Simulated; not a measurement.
# The complex Cl_S-Pd_Zn in ZnS (F-43m) at charge +1

Wanted: the geometry of Cl_S-Pd_Zn at charge +1 in ZnS (F-43m), and the states that it brings. We take a cell of 54 host atoms with 1 S and 1 Zn taken out and 1 Cl and 1 Pd put in.

Method: plane-wave PAW DFT, r2SCAN; relaxation and single points of a defect supercell at fixed charge in a uniform background.

### Step 1. Starting point

The cell holds 54 atoms: 26 Zn, 26 S, 1 Cl and 1 Pd. Its edges and angles: a = 11.435 Å, b = 11.435 Å, c = 11.435 Å, α = 60.0°, β = 60.0°, γ = 60.0°. It derives from ZnS (space group F-43m). Nearest the centre at fractional (0.292, 0.625, 0.625): Cl10 at 1.17 Å, Pd35 at 1.17 Å, S16 at 2.94 Å, S12 at 2.94 Å, Zn33 at 2.94 Å, Zn17 at 2.94 Å, Zn29 at 2.94 Å, S28 at 2.94 Å. The cell carries charge +1.

Known beforehand: the electronic dielectric constant, 6.09, and the static one, 9.21, computed on the host (DFPT, PBEsol, on the r2SCAN cell), and a cell off the functional's own equilibrium shifts the ionic part.

The cell's shortest repeat is 11.4 Å.

Spin is on, and the cell's moment is fixed at 2 μB.

### Step 2. Relaxing the atoms, r2SCAN

Random displacements of about 0.05 Å break the site symmetry at the start, so that the relaxation can reach a distorted minimum if there is one. Forces are taken at one point at (¼, ¼, ¼). The cell holds 1 electron fewer than the neutral one, with a uniform background that keeps it neutral on the whole. The moment is locked at 2 μB to get this spin state; other moments, where tried, are runs of their own.

Input file qp1_M2.relax/input.yaml:

```yaml
crystal:
  lattice:
    - [0.0, 8.08548368, 8.08548368]
    - [8.08548368, 0.0, 8.08548368]
    - [8.08548368, 8.08548368, 0.0]
  atoms:
    - { symbol: Zn, position: [0.0, 0.0, 0.0] }
    - { symbol: S, position: [0.25, 0.25, 0.25] }
    - { symbol: Zn, position: [0.0, 0.0, 0.33333333] }
    - { symbol: S, position: [0.25, 0.25, 0.58333333] }
    - { symbol: Zn, position: [0.0, 0.0, 0.66666667] }
    - { symbol: S, position: [0.25, 0.25, 0.91666667] }
    - { symbol: Zn, position: [0.0, 0.33333333, 0.0] }
    - { symbol: S, position: [0.25, 0.58333333, 0.25] }
    - { symbol: Zn, position: [0.0, 0.33333333, 0.33333333] }
    - { symbol: Cl, position: [0.25, 0.58333333, 0.58333333] }
    - { symbol: Zn, position: [0.0, 0.33333333, 0.66666667] }
    - { symbol: S, position: [0.25, 0.58333333, 0.91666667] }
    - { symbol: Zn, position: [0.0, 0.66666667, 0.0] }
    - { symbol: S, position: [0.25, 0.91666667, 0.25] }
    - { symbol: Zn, position: [0.0, 0.66666667, 0.33333333] }
    - { symbol: S, position: [0.25, 0.91666667, 0.58333333] }
    - { symbol: Zn, position: [0.0, 0.66666667, 0.66666667] }
    - { symbol: S, position: [0.25, 0.91666667, 0.91666667] }
    - { symbol: Zn, position: [0.33333333, 0.0, 0.0] }
    - { symbol: S, position: [0.58333333, 0.25, 0.25] }
    - { symbol: Zn, position: [0.33333333, 0.0, 0.33333333] }
    - { symbol: S, position: [0.58333333, 0.25, 0.58333333] }
    - { symbol: Zn, position: [0.33333333, 0.0, 0.66666667] }
    - { symbol: S, position: [0.58333333, 0.25, 0.91666667] }
    - { symbol: Zn, position: [0.33333333, 0.33333333, 0.0] }
    - { symbol: S, position: [0.58333333, 0.58333333, 0.25] }
    - { symbol: Zn, position: [0.33333333, 0.33333333, 0.33333333] }
    - { symbol: S, position: [0.58333333, 0.58333333, 0.58333333] }
    - { symbol: Zn, position: [0.33333333, 0.33333333, 0.66666667] }
    - { symbol: S, position: [0.58333333, 0.58333333, 0.91666667] }
    - { symbol: Zn, position: [0.33333333, 0.66666667, 0.0] }
    - { symbol: S, position: [0.58333333, 0.91666667, 0.25] }
    - { symbol: Zn, position: [0.33333333, 0.66666667, 0.33333333] }
    - { symbol: S, position: [0.58333333, 0.91666667, 0.58333333] }
    - { symbol: Pd, position: [0.33333333, 0.66666667, 0.66666667] }
    - { symbol: S, position: [0.58333333, 0.91666667, 0.91666667] }
    - { symbol: Zn, position: [0.66666667, 0.0, 0.0] }
    - { symbol: S, position: [0.91666667, 0.25, 0.25] }
    - { symbol: Zn, position: [0.66666667, 0.0, 0.33333333] }
    - { symbol: S, position: [0.91666667, 0.25, 0.58333333] }
    - { symbol: Zn, position: [0.66666667, 0.0, 0.66666667] }
    - { symbol: S, position: [0.91666667, 0.25, 0.91666667] }
    - { symbol: Zn, position: [0.66666667, 0.33333333, 0.0] }
    - { symbol: S, position: [0.91666667, 0.58333333, 0.25] }
    - { symbol: Zn, position: [0.66666667, 0.33333333, 0.33333333] }
    - { symbol: S, position: [0.91666667, 0.58333333, 0.58333333] }
    - { symbol: Zn, position: [0.66666667, 0.33333333, 0.66666667] }
    - { symbol: S, position: [0.91666667, 0.58333333, 0.91666667] }
    - { symbol: Zn, position: [0.66666667, 0.66666667, 0.0] }
    - { symbol: S, position: [0.91666667, 0.91666667, 0.25] }
    - { symbol: Zn, position: [0.66666667, 0.66666667, 0.33333333] }
    - { symbol: S, position: [0.91666667, 0.91666667, 0.58333333] }
    - { symbol: Zn, position: [0.66666667, 0.66666667, 0.66666667] }
    - { symbol: S, position: [0.91666667, 0.91666667, 0.91666667] }
  host:
    repeats: [3, 3, 3]
    atoms:
      - { symbol: Zn, position: [0.0, 0.0, 0.0] }
      - { symbol: S, position: [0.75, 0.75, 0.75] }
total_charge: 1
basis:
  ecutwfc: 500
  xc_grid: 2
hamiltonian:
  xc: r2scan
  pseudopotentials: { kind: paw, paw: { folder: soft_1 } }
kpoints:
  mp_grid: { grid: [1, 1, 1], shift: [0.25, 0.25, 0.25] }
magnetization:
  spin_polarized: true
  initial_magnetization: 2
  spin_locking: { lock_magnetization: hard }
scf:
  occupations: { method: fixed }
  max_iter: 100
output:
  forces: true
  charged_corrections:
    epsilon: 6.09
    static_epsilon: 9.21
    defect_position: [0.291667, 0.625, 0.625]
relax:
  f_tol: 0.02
  max_steps: 80
  random_displacement: { amplitude: 0.05, seed: 3514 }
checkpoint:
  write: "../qp1_M2.relax.run"
  compress: false
  write_wavefunctions: true
  write_every: 100000
```

On the command line:

```sh
$ dft run input.yaml --threads 4 --pin off --max-ram 15073MiB --backend cpu --events-out ev --progress --plain --runs-dir out
```

Numbers of over 12 decimals in the logs are rounded to 6 here.

The program printed:

```text
[... repeated set-up lines and file paths are left out, and long positions are rounded to six places ...]
Warning: This run holds its total moment fixed (magnetization.spin_locking.lock_magnetization: hard) and mixes its density by anderson or broyden (scf.mixing.algorithm, typed or taken by auto). [...]
Engine: dft, aarch64-unknown-linux-gnu
Pseudopotentials: kind: paw
Pseudopotential: Zn, paw, valence charge 12, recommended cutoff 500 eV (meta_gga), soft_1/Zn.paw
Pseudopotential: S, paw, valence charge 6, recommended cutoff 500 eV (meta_gga), soft_1/S.paw
Pseudopotential: Cl, paw, valence charge 7, recommended cutoff 500 eV (meta_gga), soft_1/Cl.paw
Pseudopotential: Pd, paw, valence charge 18, recommended cutoff 500 eV (meta_gga), soft_1/Pd.paw
Functional definition: r2SCAN
  parameter k0 = 0.174
  parameter k1 = 0.065
  parameter a1 = 4.9479
  exchange = r2scan_x(k0 = k0, k1 = k1, a1 = a1)
  correlation = r2scan_c
Crystal: 54 atoms, lattice volume = 1057.178 Å³
Basis set: ecut = 500 eV, 26813 PW (Γ), exchange–correlation on 180×180×180 points (8 copies of the dense FFT grid, shifted against one another)
Bands: 301, of which v1, the nominal top of the filled ones, is band 246 counted from 1 (245 counted from 0)
Symmetry: 1 space group operations
k-points: 1
Non-local potential: Zn, projectors of the file, l = 0: 2, l = 1: 2, l = 2: 3, l = 3: 1
Non-local potential: S, projectors of the file, l = 0: 2, l = 1: 2, l = 2: 1
Non-local potential: Cl, projectors of the file, l = 0: 2, l = 1: 2, l = 2: 1
Non-local potential: Pd, projectors of the file, l = 0: 2, l = 1: 2, l = 2: 2, l = 3: 1
PAW form: soft (Blöchl's): semilocal exchange-correlation on the pseudo side does not see the compensation charge
PAW frozen core: Zn, regenerated for the run's functional (the file was generated under x = pbe(κ = 0.804, μ = 0.219515), c = pbe(β = 0.066725))
PAW frozen core: S, regenerated for the run's functional (the file was generated under x = pbe(κ = 0.804, μ = 0.219515), c = pbe(β = 0.066725))
PAW frozen core: Cl, regenerated for the run's functional (the file was generated under x = pbe(κ = 0.804, μ = 0.219515), c = pbe(β = 0.066725))
PAW frozen core: Pd, regenerated for the run's functional (the file was generated under x = pbe(κ = 0.804, μ = 0.219515), c = pbe(β = 0.066725))
PAW one-centre angular grid: Zn, 590 points (default); XC on 160 Gauss nodes
PAW one-centre angular grid: S, 302 points (default); XC on 160 Gauss nodes
PAW one-centre angular grid: Cl, 302 points (default); XC on 160 Gauss nodes
PAW one-centre angular grid: Pd, 590 points (default); XC on 160 Gauss nodes
Initial density: superposition of atomic densities (chi_scale 0.1, normalization cell, long waves kept (reshape's long-wave potential 0.39 eV rms))
Starting moments: Σ|m| = 2 μB on 54 of 54 sites
Initial wavefunctions: pseudopotential atomic-orbital guess
Functional: x = r2scan, c = r2scan; τ floored in thin density (d = 2e-4 eV/Å³)
SCF iter   1: F=—  HF=-118159.058686 eV  |F-HF|=—  |Δ(HF+E_count)|=         —  Δρ=5.52e-2 (↑5.13e-2 ↓5.52e-2)  dr2=2.62e2  dr2_τ=1.28e0  dr2_m=7.82e-2  M=2.000 μB ∫|m|=2.003 μB  β_m=1.20  ethr=3.10e-3  ⟨swp⟩=5.0  Hψ=2242  notcnv=0  defer=84
preconditioner: auto → Resta (q_TF=auto, 2.402 Å⁻¹)  ε∞=5.3  [insulator: Δε(μ)=0.070 eV  Ē_g=12.107 eV  n_scr=258 (ndim 8)  ℏωp=25.1 eV  f_vac=0.000  ε∞_Penn≈5.3]
spin=Collinear: Resta preconditioning applied to the charge; magnetization (m = ρ↑ − ρ↓) channel mixes plain (no charge-response kernel on spin).
SCF iter   2: F=—  HF=-118146.398356 eV  |F-HF|=—  |Δ(HF+E_count)|=    1.27e1  Δρ=2.69e-2 (↑2.69e-2 ↓2.58e-2)  dr2=3.18e1  dr2_τ=1.59e0  dr2_m=8.19e-2  M=2.000 μB ∫|m|=2.053 μB  β_m=1.20  ethr=3.10e-3  ⟨swp⟩=3.5  Hψ=1346  notcnv=0  defer=102  κ⁻¹=1.0e0(r=1)
SCF iter   3: F=—  HF=-118142.916588 eV  |F-HF|=—  |Δ(HF+E_count)|=    3.48e0  Δρ=1.67e-2 (↑1.67e-2 ↓1.43e-2)  dr2=9.45e0  dr2_τ=4.11e-2  dr2_m=1.51e-1  M=2.000 μB ∫|m|=2.183 μB  β_m=1.20  ethr=3.10e-3  ⟨swp⟩=2.5  Hψ=1159  notcnv=0  defer=105  κ⁻¹=7.2e-3(r=2)
SCF iter   4: F=—  HF=-118141.891938 eV  |F-HF|=—  |Δ(HF+E_count)|=    1.02e0  Δρ=8.31e-3 (↑8.31e-3 ↓8.05e-3)  dr2=3.85e0  dr2_τ=3.14e-2  dr2_m=5.33e-2  M=2.000 μB ∫|m|=2.374 μB  β_m=1.20  ethr=1.92e-3  ⟨swp⟩=3.5  Hψ=1163  notcnv=0  defer=105  κ⁻¹=3.3e-3(r=3)
SCF iter   5: F=—  HF=-118141.810856 eV  |F-HF|=—  |Δ(HF+E_count)|=   8.11e-2  Δρ=6.13e-3 (↑6.13e-3 ↓4.49e-3)  dr2=1.87e0  dr2_τ=1.20e-2  dr2_m=1.67e-2  M=2.000 μB ∫|m|=2.278 μB  β_m=1.20  ethr=7.82e-4  ⟨swp⟩=3.0  Hψ=596  notcnv=0  defer=106  κ⁻¹=5.9e-4(r=4)
SCF iter   6: F=—  HF=-118141.878614 eV  |F-HF|=—  |Δ(HF+E_count)|=   6.78e-2  Δρ=2.89e-3 (↑2.06e-3 ↓2.89e-3)  dr2=2.08e-1  dr2_τ=3.00e-3  dr2_m=1.43e-2  M=2.000 μB ∫|m|=2.187 μB  β_m=1.20  ethr=3.80e-4  ⟨swp⟩=3.0  Hψ=1079  notcnv=0  defer=106  κ⁻¹=1.5e-4(r=5)
SCF iter   7: F=—  HF=-118141.897520 eV  |F-HF|=—  |Δ(HF+E_count)|=   1.89e-2  Δρ=1.83e-3 (↑1.83e-3 ↓1.42e-3)  dr2=1.17e-1  dr2_τ=5.47e-4  dr2_m=2.25e-3  M=2.000 μB ∫|m|=2.183 μB  β_m=1.20  ethr=4.23e-5  ⟨swp⟩=3.0  Hψ=1080  notcnv=0  defer=106  κ⁻¹=1.0e-4(r=6)
SCF iter   8: F=—  HF=-118141.901927 eV  |F-HF|=—  |Δ(HF+E_count)|=   4.41e-3  Δρ=1.04e-3 (↑1.04e-3 ↓6.91e-4)  dr2=2.62e-2  dr2_τ=3.92e-4  dr2_m=1.89e-3  M=2.000 μB ∫|m|=2.192 μB  β_m=1.20  ethr=2.39e-5  ⟨swp⟩=2.5  Hψ=990  notcnv=0  defer=106  κ⁻¹=1.8e-5(r=7)
SCF iter   9: F=—  HF=-118141.909459 eV  |F-HF|=—  |Δ(HF+E_count)|=   7.53e-3  Δρ=2.85e-4 (↑2.85e-4 ↓2.76e-4)  dr2=2.53e-3  dr2_τ=1.92e-5  dr2_m=6.79e-5  M=2.000 μB ∫|m|=2.196 μB  β_m=1.20  ethr=5.32e-6  ⟨swp⟩=2.5  Hψ=998  notcnv=0  defer=106  κ⁻¹=2.7e-6(r=8)
SCF iter  10: F=—  HF=-118141.910984 eV  |F-HF|=—  |Δ(HF+E_count)|=   1.52e-3  Δρ=1.87e-4 (↑1.87e-4 ↓1.75e-4)  dr2=1.29e-3  dr2_τ=9.82e-6  dr2_m=9.56e-6  M=2.000 μB ∫|m|=2.195 μB  β_m=1.20  ethr=5.13e-7  ⟨swp⟩=2.0  Hψ=1094  notcnv=0  defer=106  κ⁻¹=1.4e-5(r=8)
SCF iter  11: F=—  HF=-118141.911953 eV  |F-HF|=—  |Δ(HF+E_count)|=   9.69e-4  Δρ=9.39e-5 (↑9.06e-5 ↓9.39e-5)  dr2=2.64e-4  dr2_τ=1.00e-6  dr2_m=4.77e-6  M=2.000 μB ∫|m|=2.194 μB  β_m=1.20  ethr=2.61e-7  ⟨swp⟩=2.0  Hψ=987  notcnv=0  defer=106  κ⁻¹=4.0e-6(r=8)
SCF iter  12: F=—  HF=-118141.912081 eV  |F-HF|=—  |Δ(HF+E_count)|=   1.28e-4  Δρ=6.27e-5 (↑6.27e-5 ↓6.21e-5)  dr2=1.53e-4  dr2_τ=3.38e-7  dr2_m=4.21e-7  M=2.000 μB ∫|m|=2.194 μB  β_m=1.20  ethr=5.36e-8  ⟨swp⟩=2.0  Hψ=988  notcnv=0  defer=106  κ⁻¹=6.5e-6(r=8)
[...]
relax step   3: F+E_penalty+E_count = -118143.17540646 eV  Δ(F+E_penalty+E_count) = -3.345e-1 eV  max|allowed force component| = 1.053e-1 eV/Å  Δτ_max = 0.1725 Å  (9 SCF iters, dr2 threshold 3.68e-5 eV, accepted)
relax step   4: F+E_penalty+E_count = -118143.18779852 eV  Δ(F+E_penalty+E_count) = -1.239e-2 eV  max|allowed force component| = 5.943e-2 eV/Å  Δτ_max = 0.0577 Å  (11 SCF iters, dr2 threshold 6.93e-7 eV, accepted)
relax step   5: F+E_penalty+E_count = -118143.18971878 eV  Δ(F+E_penalty+E_count) = -1.920e-3 eV  max|allowed force component| = 5.209e-2 eV/Å  Δτ_max = 0.0424 Å  (11 SCF iters, accepted)
relax step   6: F+E_penalty+E_count = -118143.19150260 eV  Δ(F+E_penalty+E_count) = -1.784e-3 eV  max|allowed force component| = 3.426e-3 eV/Å  Δτ_max = 0.0219 Å  (8 SCF iters, dr2 threshold 8.64e-7 eV, accepted)
iter 1 solved again at ethr=1.35e-10 eV; its pass at ethr=3.10e-3 eV (dr2=6.64e-7 eV) is discarded
SCF iter   1: F=—  HF=-118143.191502 eV  |F-HF|=—  |Δ(HF+E_count)|=         —  Δρ=5.23e-6 (↑5.23e-6 ↓4.71e-6)  dr2=6.64e-7  dr2_τ=7.82e-9  dr2_m=6.25e-9  M=2.000 μB ∫|m|=2.189 μB  β_m=1.20  ethr=1.35e-10  ⟨swp⟩=1.0  Hψ=1543  notcnv=0  defer=102
SCF iter   2: F=—  HF=-118143.191503 eV  |F-HF|=—  |Δ(HF+E_count)|=   1.24e-7  Δρ=3.65e-6 (↑3.65e-6 ↓3.59e-6)  dr2=4.23e-7  dr2_τ=3.57e-9  dr2_m=2.20e-10  M=2.000 μB ∫|m|=2.189 μB  β_m=1.20  ethr=1.35e-10  ⟨swp⟩=1.5  Hψ=501  notcnv=0  defer=102  κ⁻¹=1.0e0(r=1)
SCF iter   3: F=-118143.191503 eV  HF=-118143.191503 eV  |F-HF|=5.53e-9  |Δ(HF+E_count)|=   1.54e-7  Δρ=9.87e-7 (↑8.87e-7 ↓9.87e-7)  dr2=5.43e-8  dr2_τ=5.73e-10  dr2_m=1.78e-9  M=2.000 μB ∫|m|=2.189 μB  ethr=2.03e-11  ⟨swp⟩=2.0  Hψ=2086  notcnv=0
SCF 7 converged in 3 iterations: F = -118143.191503 eV  dr2 = 5.43e-8
relax step   7: F+E_penalty+E_count = -118143.19150275 eV  Δ(F+E_penalty+E_count) = -1.495e-7 eV  max|allowed force component| = 3.399e-3 eV/Å  Δτ_max = 0.0000 Å  (3 SCF iters, accepted)
NSCF: frozen V_eff on 1 k-points
the band table was solved once a step of the walk had ended and its energy, with any forces and stress, was formed, with the checks that follow a solve (2647 applications of the Hamiltonian). They found nothing against the state; [...]
iter 1 solved again at ethr=1.10e-11 eV; its pass at ethr=3.10e-3 eV (dr2=5.43e-8 eV) is discarded
SCF iter   1: F=—  HF=-118143.191503 eV  |F-HF|=—  |Δ(HF+E_count)|=         —  Δρ=9.88e-7 (↑8.88e-7 ↓9.88e-7)  dr2=5.44e-8  dr2_τ=5.74e-10  dr2_m=1.78e-9  M=2.000 μB ∫|m|=2.189 μB  β_m=1.20  ethr=1.10e-11  ⟨swp⟩=1.0  Hψ=1678  notcnv=0
SCF iter   2: F=-118143.191503 eV  HF=-118143.191503 eV  |F-HF|=2.05e-9  |Δ(HF+E_count)|=   8.73e-9  Δρ=6.78e-7 (↑6.57e-7 ↓6.78e-7)  dr2=3.62e-8  dr2_τ=1.03e-10  dr2_m=1.09e-10  M=2.000 μB ∫|m|=2.189 μB  ethr=1.10e-11  ⟨swp⟩=3.0  Hψ=1594  notcnv=0
SCF 8 converged in 2 iterations: F = -118143.191503 eV  dr2 = 3.62e-8
NSCF: frozen V_eff on 1 k-points
the band table was solved once a step of the walk had ended and its energy, with any forces and stress, was formed, with the checks that follow a solve (1832 applications of the Hamiltonian). They found nothing against the state; [...]
SCF converged after 2 iterations
Stability not checked: this state was not tested for a lower state beside it, because the mixer in use, unlike msr1, does not test its closes by its own steps (another_mixer; see scf.mixing.algorithm and scf.lower_state_search)
Magnetization: 2.0000 μB (247.0000 up, 245.0000 down)
Absolute magnetization: 2.1939 μB (∫|ρ↑−ρ↓|, with the PAW one-centre terms)
Spin contamination: 0.0066 ħ² per cell (⟨S²⟩ above its minimum at these occupations)
Per-site moments (μB) at R_I (Å): [(7.565668766315073e-5, 0.959586), (0.037754, 0.960102), (3.0925250891439134e-5, 0.954295), [... 51 left out ...]
Free energy (F): -118143.191503 eV
Harris-Foulkes:  -118143.191503 eV  (|F-HF|=2.05e-9)
Internal energy: -118143.191503 eV  (E = F + TS)
E sigma→0 (E₀):  -118143.191503 eV
Fermi energy:    5.928822 (↑ 5.928822, ↓ 5.586977) eV
--- Per-component energies (eV) ---
  E_band       = -391.871146
  E_kinetic    = 7148.292407
  E_local      = -62244.651650  (includes V_loc(G=0)·N_el)
  E_nonlocal   = 22780.384793
  E_hartree    = 23870.654388
  E_xc         = -4227.878421
  E_vxc        = -3957.430123  (∫ρ·V_xc dr)
  E_paw        = -70366.904128  (= ΣΔE_a)
  E_vpaw       = -12056.965487  (= ΣTr[D̂ρ^β])
  E_aug_tail   = 0.001983  (compensation charges beyond the density's cutoff)
  E_vtau       = 197.193055  (kinetic-family band-sum trace: ∫τ·v_τ [+ j·A + Jᵃ·Aᵃ] dr)
  E_ewald      = -35094.900412
  E_core_change = -8.190463  (= ΣΔE_core)
  E_smearing   = -0.000000  (= −TS)
  E_closure    = 0.000000  (closes the sum)
  E_deformation_potential = 12.016357  (in the stress; not in F)
  Σ components = -118143.191503   (vs F -118143.191503, Δ=0.00e0)
--- Forces (eV/Å), atoms counted from 1 ---
  atom   1  Zn    -0.00176002    -0.00210955    -0.00258026
  atom   2  S      0.00100614     0.00220620     0.00241400
  [... 2 atoms left out ...]
  atom   5  Zn     0.00000911    -0.00029903    -0.00053146
  [... 4 atoms left out ...]
  atom  10  Cl     0.00234137     0.00331896     0.00267777
  [... 1 atom left out ...]
  atom  12  S     -0.00080512     0.00021739     0.00135014
  atom  13  Zn    -0.00020440    -0.00055011    -0.00033042
  [... 2 atoms left out ...]
  atom  16  S     -0.00042132     0.00099101    -0.00036954
  atom  17  Zn     0.00179811    -0.00196228    -0.00220369
  [... 10 atoms left out ...]
  atom  28  S      0.00217674    -0.00035216    -0.00087533
  atom  29  Zn    -0.00101123     0.00000792    -0.00110244
  [... 3 atoms left out ...]
  atom  33  Zn    -0.00160030    -0.00140072     0.00103829
  [... 1 atom left out ...]
  atom  35  Pd    -0.00338066    -0.00245131    -0.00193054
  [... 19 atoms left out ...]
  max |Σ_I F_I| component: 1.09e-3 eV/Å
--- Charged-cell corrections in eV (Makov–Payne, q = +1.000 e, ε = 9.210) ---
  F (periodic)     = -118143.191503  (uncorrected; the corrections below are reported, never added to it)
  E_corr1          = +0.221642  (monopole, q²α_M/2εL)
  F Makov-Payne    = -118142.969861  (F + E_corr1; no measured alignment; for a localised charge, not one spread in a band: unchecked)
  no potential alignment in this run, which stands beside a crystal: run the host's input off dft write-host-input, and read the two finished runs by dft place-levels (neither reads a slab, a wire or a sheet, whose cell leaves a vacuum)
--- Band table (eV) ---
  k-point 0 ↑: bands = ["-80.8252", "-45.9917", "-45.9915", "-45.2774", [... 293 left out ...] "12.8498", "13.0709", "13.0711", "13.1798"]
  k-point 0 ↓: bands = ["-79.8650", "-44.8464", "-44.8464", "-44.6186", [... 293 left out ...] "12.8875", "13.0817", "13.0818", "13.1905"]
--- Relaxed structure (7 steps of the walk, 7 accepted, 0 SCFs on fresh bases) ---
  F+E_penalty+E_count = -118143.19150275 eV   max|allowed force component| = 3.399e-3 eV/Å
  atoms:
    - { symbol: Zn, position: [0.000544, 0.000430, 0.000127] }
    - { symbol: S, position: [0.249637, 0.250026, 0.249749] }
    [... 2 atoms left out ...]
    - { symbol: Zn, position: [-0.000925, 0.000167, 0.668696] }
    [... 4 atoms left out ...]
    - { symbol: Cl, position: [0.240210, 0.573970, 0.573699] }
    [... 1 atom left out ...]
    - { symbol: S, position: [0.249607, 0.583444, 0.922275] }
    - { symbol: Zn, position: [-0.000959, 0.668998, -0.000112] }
    [... 2 atoms left out ...]
    - { symbol: S, position: [0.249644, 0.922529, 0.583153] }
    - { symbol: Zn, position: [-0.024143, 0.673490, 0.673204] }
    [... 10 atoms left out ...]
    - { symbol: S, position: [0.588753, 0.583421, 0.583114] }
    - { symbol: Zn, position: [0.339779, 0.309507, 0.673284] }
    [... 3 atoms left out ...]
    - { symbol: Zn, position: [0.339741, 0.673539, 0.309299] }
    [... 1 atom left out ...]
    - { symbol: Pd, position: [0.337131, 0.670923, 0.670675] }
    [... 19 atoms left out ...]
```

Run time: 7.4 min. Hardware: 4 threads of Arm Neoverse V2, shared host; peak memory 5 GiB; 29 min of CPU time.

Relaxation path:

| step | energy less that of the first step (eV) | largest force component (eV/Å) |
| --- | --- | --- |
| 1 | 0.0000 | 1.5359 |
| 2 | -0.9288 | 0.7673 |
| 3 | -1.2633 | 0.1053 |
| 4 | -1.2757 | 0.0594 |
| 5 | -1.2776 | 0.0521 |
| 6 | -1.2794 | 0.0034 |
| 7 | -1.2794 | 0.0034 |

The atoms that moved most (Å, from the sites as typed, ahead of the random displacement, the mean shift of all atoms taken out):

| atom | dx | dy | dz | length |
| --- | --- | --- | --- | --- |
| Cl10 | -0.155 | -0.155 | -0.155 | 0.269 |
| Zn29 | -0.141 | 0.108 | -0.141 | 0.226 |
| Zn33 | -0.140 | -0.141 | 0.107 | 0.226 |
| Zn17 | 0.106 | -0.140 | -0.140 | 0.225 |
| Pd35 | 0.065 | 0.065 | 0.065 | 0.113 |
| S12 | 0.045 | 0.044 | -0.003 | 0.063 |
| S16 | 0.044 | -0.002 | 0.044 | 0.063 |
| S28 | -0.003 | 0.044 | 0.044 | 0.062 |

The largest force component ends at 0.0034 eV/Å, within the tolerance of 0.02 eV/Å. The energy fell by 1.28 eV, counted from the randomly displaced start.

The atoms nearest to the centre after the run:

| atom | distance (Å) |
| --- | --- |
| Pd35 | 1.280 |
| Cl10 | 1.436 |
| S28 | 2.997 |
| S12 | 2.998 |
| S16 | 3.000 |
| Zn29 | 3.154 |
| Zn33 | 3.156 |
| Zn17 | 3.157 |

(Part 1 of 2 ends here.)

[Logs are printed without paths, hosts, clocks, repeated set-up lines and the standing remarks that a program may print on its own settings, such as how far it seeks lower states.]

[Hosts, paths, dates, database ids (printed as entryN), source tags and the programs' standing remarks are cut or masked in the printed files.]

[A defect's name tells the site on which it was built; relaxed atoms can leave that site.]

[For some hosts the program warned that the k-mesh of the response run may be too coarse for force constants and the static dielectric constant; such warnings are not shown here.]
